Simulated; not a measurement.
# GaN (F-43m) under uniaxial strain along [110], part 2 of 2

Aim: how do the optical modes of GaN (F-43m) shift and split under this strain?

DFT PBE, scalar-relativistic, plane waves, PAW; PAW set soft_1.

So far, mean static dielectric tensor (ions relaxed, fixed cell): step 4 (zone-centre response at rest) 11.0.

## Step 8: Zone-centre modes of the member: uniaxial strain of -4 % along [110]

The zone-centre modes follow for uniaxial strain of -4 % along [110].

The input, input.yaml:

```yaml
crystal:
  lattice:
    - [-0.0424143116, 2.2258518642, 2.3232754798]
    - [2.2258518642, -0.0424143116, 2.3232754798]
    - [2.1834375526, 2.1834375526, 0.0]
  atoms:
    - { symbol: "N", position: [0.2527703376, 0.2527703376, 0.2472296624] }
    - { symbol: Ga, position: [-0.0027703376, -0.0027703376, 0.0027703376] }
kpoints:
  mp_grid: { grid: [16, 16, 16] }
hamiltonian:
  xc: pbe
  pseudopotentials: { kind: paw, paw: { folder: soft_1 } }
scf:
  occupations: { method: fixed }
output:
  eigenvalues: true
phonons:
  method: dfpt
```

Run with:

```
$ dft run input.yaml --threads 4 --pin off --max-ram 10240MiB --backend cpu --events-out ev --progress --plain --runs-dir out
```

Elapsed: 26 s, on 4 threads of Intel Xeon Platinum 8375C at 2.90GHz (Ice Lake), shared host; peak memory 1.3 GiB; 91 s of CPU time.

Numbers from this step:

| Property | Result |
| --- | --- |
| sum-rule residual before enforcement | 1.22e-4 eV/Å² |
| highest optical mode at the zone centre (no LO-TO term) | 540.9 cm⁻¹ |
| lowest optical zone-centre mode | 517.9 cm⁻¹ |

Without the LO-TO term. Patterns of degenerate modes are one choice out of their space. The modes at Γ (shares of kinetic energy by element, %):

```
mode  frequency (cm⁻¹)  symmetry  N %  Ga %
   1               0.0  acoustic   17    83
   2               0.0  acoustic   17    83
   3               0.0  acoustic   17    83
   4             517.9        B2   83    17
   5             534.7        B1   83    17
   6             540.9        A1   83    17
```

Without the LO-TO term the lowest optical mode is real, 518 cm⁻¹, and the highest lies at 540.9 cm⁻¹.

## Step 9: All members side by side

The members are set side by side, also those not shown above.

Stress is positive in compression; energies are extrapolated to zero smearing, and E0 is that at rest; the edges not held and the atoms are relaxed in each cell. State of the crystal along the series:

```
strain (%)  stress along the axis (GPa)  free strain along [-110] (%)  free strain along [001] (%)  E - E0 (meV/atom)  gap on mesh (eV)
        -4                        11.73                       -0.2703                        2.148              16.93             1.435
        -3                        8.607                       -0.2101                        1.627               9.35             1.473
        -2                        5.611                       -0.1449                        1.096              4.078             1.503
        -1                        2.745                      -0.07404                       0.5534             0.9957             1.526
         0                     0.006136                             0                            0                  0             1.541
         1                       -2.613                       0.08028                      -0.5596             0.9554             1.474
         2                       -5.106                        0.1632                       -1.131              3.773             1.407
         3                       -7.476                        0.2498                       -1.712              8.343              1.34
         4                       -9.722                        0.3395                       -2.301              14.56             1.273
```

Without the LO-TO term; optical modes are counted from below at rest and tracked from member to member by their patterns, and modes that stay within 0.3 cm⁻¹ of each other stand once; labels, where given, are those at rest; the edges not held and the atoms are relaxed in each cell. Optical modes along the series:

```
strain (%)  optical mode 1 T2, moving along [110] (cm⁻¹)  optical mode 2 T2, moving along [001] (cm⁻¹)  optical mode 3 T2, moving along [-110] (cm⁻¹)
        -4                                         534.7                                         540.9                                          517.9
        -3                                         531.3                                         534.4                                          516.9
        -2                                           527                                         528.1                                          516.3
        -1                                         521.9                                           522                                            516
         0                                           516                                           516                                            516
         1                                         509.3                                         510.2                                          516.3
         2                                         501.8                                         504.6                                            517
         3                                         493.6                                         499.2                                            518
         4                                         484.6                                         494.1                                          519.3
```

Value and slope at zero strain of a cubic (a lower polynomial where under five rows exist) through the rows within 2 % of rest. Slopes at rest:

```
                                  mode  frequency (cm⁻¹)  shift per percent of strain (cm⁻¹)  shift per GPa of compressive stress (cm⁻¹)
 optical mode 1 T2, moving along [110]               516                                -6.3                                        2.35
 optical mode 2 T2, moving along [001]               516                               -5.89                                         2.2
optical mode 3 T2, moving along [-110]               516                                0.18                                       -0.07
```

## Step 10: What came out

```json
{"members": "9", "highest optical mode at the zone centre (no LO-TO term), at rest": "516.0 cm⁻¹", "Young’s modulus along [110]": "268 GPa", "optical mode 1 T2, moving along [110], shift per percent": "-6.30 cm⁻¹", "optical mode 2 T2, moving along [001], shift per percent": "-5.89 cm⁻¹", "optical mode 3 T2, moving along [-110], shift per percent": "0.18 cm⁻¹"}
```

**Reading.** The stress changes by 2.68 GPa for each percent, a Young’s modulus of 268 GPa along [110]. For each percent the free edges respond with 0.08 % along [-110] and -0.56 % along [001]. The strain lowers the symmetry: the level at 516.0 cm⁻¹ splits, into 534.7, 540.9 and 517.9 cm⁻¹ at -4 %. Within 2 % of rest optical mode 3 T2, moving along [-110] bends away from a straight line, so a single slope holds only near rest. The fastest shift in the table of slopes is -6.3 cm⁻¹ for each percent (optical mode 1 T2, moving along [110]), or 2.4 cm⁻¹ for each GPa of compressive stress. For small strain, the measured shift of a line that Raman or infrared light can see, divided by its slope, estimates the stress, if the state of stress is of this kind. For infrared-active modes these slopes hold for the transverse lines; longitudinal ones carry the field and shift otherwise. These are harmonic frequencies at zero temperature: anharmonic shifts, linewidths and thermal expansion are left out. Only the zone centre was solved, so an instability at another wavevector cannot show here.

[Logs are printed without paths, hosts, clocks, repeated set-up lines and the standing remarks that a program may print on its own settings, such as how far it seeks lower states.]

[Hosts, paths, dates, database ids (printed as entryN), source tags and the programs' standing remarks are cut or masked in the printed files.]
